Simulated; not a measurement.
# TiS3 (P2_1/m): how G0W0 depends on its starting point, part 2 of 2

How much of the starting functional survives in the G0W0 gap of TiS3 (P2_1/m)?

G0W0 on several functionals, plane waves, PAW. Known limits of the many-body steps: not at the basis limit; coarse k mesh.

So far. Step 2 (G0W0 on LDA): The gap on the mesh goes from 0.13 eV to 0.91 eV, a correction of +0.78 eV. Between the two edge states, bare exchange in place of the xc potential would open the gap by 7.33 eV, and correlation takes back 6.55 eV.

The database entry behind the starting cell differs from later determinations by our own check (axes up to 0.6 % short), so it need not match the best structure at ambient conditions.

In doubt: masses and optical values from hybrid runs of this build are listed as unsure (steps 3, 4), which bears on the screening that GW takes from such a start.

## 3. G0W0 on HSE06

One-shot GW remembers its start. Another functional's orbitals and levels show by how much.

This step: G0W0 on HSE06, plane waves, PAW.

Contents of input.yaml:

```yaml
crystal:
  lattice:
    - [4.9476, 0.0, 0.0]
    - [0.0, 3.3787, 0.0]
    - [-1.159538379, 0.0, 8.6707107643]
  atoms:
    - { symbol: Ti, position: [0.2852299356, 0.25, 0.1516357498] }
    - { symbol: Ti, position: [0.7147700644, 0.75, 0.8483642502] }
    - { symbol: S, position: [0.468430144, 0.25, 0.6801670233] }
    - { symbol: S, position: [0.531569856, 0.75, 0.3198329767] }
    - { symbol: S, position: [0.7620382853, 0.25, 0.0510614882] }
    - { symbol: S, position: [0.2379617147, 0.75, 0.9489385118] }
    - { symbol: S, position: [0.8812098742, 0.25, 0.6794842899] }
    - { symbol: S, position: [0.1187901258, 0.75, 0.3205157101] }
kpoints:
  mp_grid: { grid: [4, 6, 2] }
hamiltonian:
  xc: hse06
scf:
  occupations: { method: fixed }
gw:
  n_empty_bands: 1073
  ecut_chi: 220.0
  qp_bands: [v2, c2]
  qp_kpoints: band_edges
  screening: { model: contour_deformation }
```

Started as:

```sh
$ dft run input.yaml --threads 3 --pin off --max-ram 92160MiB --backend cuda --events-out ev --progress --plain --runs-dir out --devices 1 --max-vram 13GiB
```

Numbers of over 12 decimals in the logs are rounded to 6 here.

Log:

```text
GPUs: using 1 of 1 available (devices: 1).
[...]
davidson cushion auto → on  (no smearing: the cushion is to keep the highest requested band from converging to the state above it; pin scf.eigensolver.cushion to override)
[...]
GPU FFT provider: cuFFT
GPU libraries: cuBLAS 13.8.2, cuFFT 12.4.0, cuSOLVER 12.3.4
Crystal: 8 atoms, lattice volume = 144.944 Å³
Basis set: ecut = 420 eV, 2841 PW (Γ)
Bands: 38, of which v1, the nominal top of the filled ones, is band 30 counted from 1 (29 counted from 0)
Symmetry: 4 space group operations
[...]
k-points: 24 of 48
[...]
GPU buffer pool allocated for 51840 grid points (all kernels)
[...]
SCF iter   1: F=—  HF=-10419.404708 eV  |F-HF|=—  |Δ(HF+E_count)|=         —  Δρ=5.77e-3  dr2=1.34e-1  ethr=1.77e-3  ⟨swp⟩=6.6  Hψ=4130  notcnv=0
[...]
SCF iter   7: F=-10419.394927 eV  HF=-10419.394926 eV  |F-HF|=1.12e-6  |Δ(HF+E_count)|=   2.73e-5  Δρ=5.37e-5  dr2=1.97e-6  ethr=4.09e-8  ⟨swp⟩=3.0  Hψ=2318  notcnv=0
SCF 1 stopped early in 7 iterations: F = -10419.394927 eV  dr2 = 1.97e-6
[...]
GPU FFT provider: cuFFT
GPU libraries: cuBLAS 13.8.2, cuFFT 12.4.0, cuSOLVER 12.3.4
[...]
GPU buffer pool allocated for 51840 grid points (all kernels)
[...]
Free energy (F): -10421.793919 eV
Frozen-core exchange: fock
[...]
Internal energy: -10421.793919 eV  (E = F + TS)
E sigma→0 (E₀):  -10421.793919 eV
Fermi energy:    7.830184 eV
[...]
--- Band table (eV; the first three rows and the last of 24) ---
  k-point 0: bands = [... 26 lower, 6.9396, 7.0817, 7.6550, 7.8302, 9.0610, 9.4224, 10.8968, 11.0543]
  k-point 1: bands = [... 26 lower, 6.9481, 7.0716, 7.5819, 7.8119, 8.9069, 9.6021, 10.8838, 11.0412]
  k-point 2: bands = [... 26 lower, 6.4472, 6.4846, 6.6582, 7.3232, 9.7728, 10.0311, 10.9981, 11.0176]
  k-point 23: bands = [... 26 lower, 5.7058, 5.7058, 6.0612, 6.0612, 9.7556, 9.7556, 10.6656, 10.6656]
  guard bands above this table: 4 of the run's 38 bands. The solve was not asked for them (output.publish_guard_bands: true or output.eigenvalues: true publishes all)
[...]
0    29      7.6550   -18.8702     1.2276   -17.4256  0.7687     7.4373     7.4379  root
     0    30      7.8302   -18.3991     0.7387   -17.4471  0.7639     7.6164     7.6169  root
     0    31      9.0610   -10.5965    -5.6244   -16.2058  0.7500     9.0459     9.0459  root
     0    32      9.4224   -11.2444    -6.1770   -17.4076  0.7334     9.4087     9.4087  root
     1    29      7.5819   -18.8075     1.2089   -17.3908  0.7677     7.3736     7.3741  root
     1    30      7.8119   -18.3698     0.7638   -17.3922  0.7642     7.5977     7.5982  root
     1    31      8.9069   -10.4525    -5.6965   -16.1428  0.7511     8.9008     8.9007  root
     1    32      9.6021   -11.4443    -6.1379   -17.5585  0.7314     9.5784     9.5784  root
[...]
23    29      6.0612   -18.4491     1.4889   -16.8064  0.7492     5.9070     5.9074  root
    23    30      6.0612   -18.4491     1.4889   -16.8064  0.7492     5.9070     5.9074  root
    23    31      9.7556   -10.6588    -4.4310   -15.1926  0.7652     9.8585     9.8583  root
    23    32      9.7556   -10.6588    -4.4310   -15.1926  0.7652     9.8585     9.8583  root
```

Elapsed: 6.6 min, on 1 × NVIDIA H100 80GB HBM3 (shared by 6 runs) with 3 threads of AMD EPYC 7R13 (Zen 3), shared host; peak memory 6.8 GiB; 8.5 min of CPU time.

Numbers from this step:

```
bands summed                                 : 1103
RPA ε∞ on this mesh (eigenvalues)            : 5.074, 7.858, 9.616
plane waves in the screening matrix          : 1063
q-points in the mesh                         : 48
G0W0 gap on the mesh                         : 1.284 eV
k of the valence top                         : 0, 0, 0
k of the conduction bottom                   : 0, 0, -0.5
starting gap on the mesh                     : 1.077 eV
Z at the valence top                         : 0.7639
Z at the conduction bottom                   : 0.7511
least direct G0W0 gap on the computed points : 1.303 eV
```

Against the run with 4×6×2 mesh, 1073 empty bands, screening to 220 eV on LDA, the gap moves by +0.37 eV, while the start moved by +0.94 eV.

## 4. G0W0 on PBE0

This step: G0W0 on PBE0, plane waves, PAW.

Changes to input.yaml since step 3:

```diff
@@ -17,3 +17,3 @@
 hamiltonian:
-  xc: hse06
+  xc: pbe0
 scf:
```

Log:

```text
GPUs: using 1 of 1 available (devices: 1).
[...]
GPU FFT provider: cuFFT
GPU libraries: cuBLAS 13.8.2, cuFFT 12.4.0, cuSOLVER 12.3.4
Crystal: 8 atoms, lattice volume = 144.944 Å³
Basis set: ecut = 420 eV, 2841 PW (Γ)
Bands: 38, of which v1, the nominal top of the filled ones, is band 30 counted from 1 (29 counted from 0)
Symmetry: 4 space group operations
[...]
k-points: 24 of 48
[...]
1    31      9.2509   -10.4150    -5.5821   -15.7558  0.7687     9.0104     9.0097  root
     1    32      9.9502   -11.4109    -6.0086   -17.1724  0.7512     9.7040     9.7031  root
[...]
22    29      5.6917   -18.4793     1.4966   -17.0769  0.7701     5.7859     5.7861  root
    22    30      5.6917   -18.4793     1.4966   -17.0769  0.7701     5.7859     5.7861  root
    22    31     10.0874   -10.5980    -4.3029   -14.7544  0.7833     9.9411     9.9408  root
    22    32     10.0874   -10.5980    -4.3029   -14.7544  0.7833     9.9411     9.9408  root
[key lines of the parts left out:]
Free energy (F): -10423.419252 eV
Fermi energy:    7.479020 eV
```

Elapsed: 7.8 min, on 1 × NVIDIA H100 80GB HBM3 (shared by 6 runs) with 3 threads; peak memory 6.7 GiB.

This step gave:

```
bands summed                                 : 1103
RPA ε∞ on this mesh (eigenvalues)            : 4.673, 6.969, 7.999
plane waves in the screening matrix          : 1063
G0W0 gap on the mesh                         : 1.473 eV
k of the valence top                         : 0, 0, 0
k of the conduction bottom                   : 0, 0, -0.5
starting gap on the mesh                     : 1.772 eV
least direct G0W0 gap on the computed points : 1.492 eV
```

Against the run with 4×6×2 mesh, 1073 empty bands, screening to 220 eV on HSE06, the gap moves by +0.19 eV, while the start moved by +0.70 eV.

## 5. The starts together

All on the 4×6×2 mesh with 1073 empty bands and screening to 220 eV. Times are wall times on 1 × NVIDIA H100 80GB HBM3 (shared by 6 runs) with 3 threads of AMD EPYC 7R13 (Zen 3), shared host, good to a factor of about two.

```csv
start,starting gap (eV),shift (eV),G0W0 gap (eV),RPA ε∞ (harmonic mean),"Z (valence, conduction)",time
LDA,0.13,+0.78,0.91,11.48,"0.71, 0.70",2.6 min
HSE06,1.08,+0.21,1.28,7.00,"0.76, 0.75",6.6 min
PBE0,1.77,−0.30,1.47,6.22,"0.78, 0.77",7.8 min
```

How the two edges are built up, in eV (the quasiparticle level is the starting level plus Σx plus Σc less Vxc):

```csv
run,edge,start,Σx,Σc,Vxc,Z,QP
LDA,valence top,8.01,-18.41,0.52,-17.76,0.71,7.88
LDA,conduction bottom,8.15,-11.33,-6.03,-18.01,0.69,8.79
HSE06,valence top,7.83,-18.40,0.74,-17.45,0.76,7.62
HSE06,conduction bottom,8.91,-10.45,-5.70,-16.14,0.75,8.90
PBE0,valence top,7.48,-18.42,0.69,-17.78,0.78,7.54
PBE0,conduction bottom,9.25,-10.41,-5.58,-15.76,0.77,9.01
```

For a hybrid start, Vxc holds its share of exact exchange.

## 6. Summary of results

```json
{"G0W0@LDA": "0.91 eV (start 0.13 eV)", "G0W0@HSE06": "1.28 eV (start 1.08 eV)", "G0W0@PBE0": "1.47 eV (start 1.77 eV)", "known limits": "not at the basis limit; coarse k mesh"}
```

The starting gaps span 1.64 eV and the G0W0 gaps 0.56 eV. Between LDA and PBE0, 0.56 eV of the 1.64 eV survives, 34 %. On PBE0 the correction is negative: that start lies above its own G0W0 value. The smallest correction, +0.21 eV, is on HSE06, the start nearest to reproducing itself. Bands and cutoff are finite, so the gap is not at the basis limit. The miss can reach some tenths of an eV and take either sign; the mesh is an error of its own. The 4×6×2 mesh is coarse for this cell (its supercell is 17 Å along the shortest edge). The RPA ε∞ on it, from the LDA start, is 7.30, 11.54 and 26.47; such meshes misread the long-range screening, most where the gap is narrow. The program warns that the mesh is coarse for exact exchange, which bears on the hybrid start's gap.

[Paths, hosts, dates, memory and timing lines, banners, echoed tables and standing remarks are left out of the program output.]

[Logs are printed without paths, hosts, clocks, repeated set-up lines and the standing remarks that a program may print on its own settings, such as how far it seeks lower states.]

[Runs of the session that timed out or met a known fault of the program may be left out.]

[Cells called generated may have been cut or substituted from an entry of the Crystallography Open Database or the Materials Project.]

[Hosts, paths, dates, database ids (printed as entryN), source tags and the programs' standing remarks are cut or masked in the printed files.]
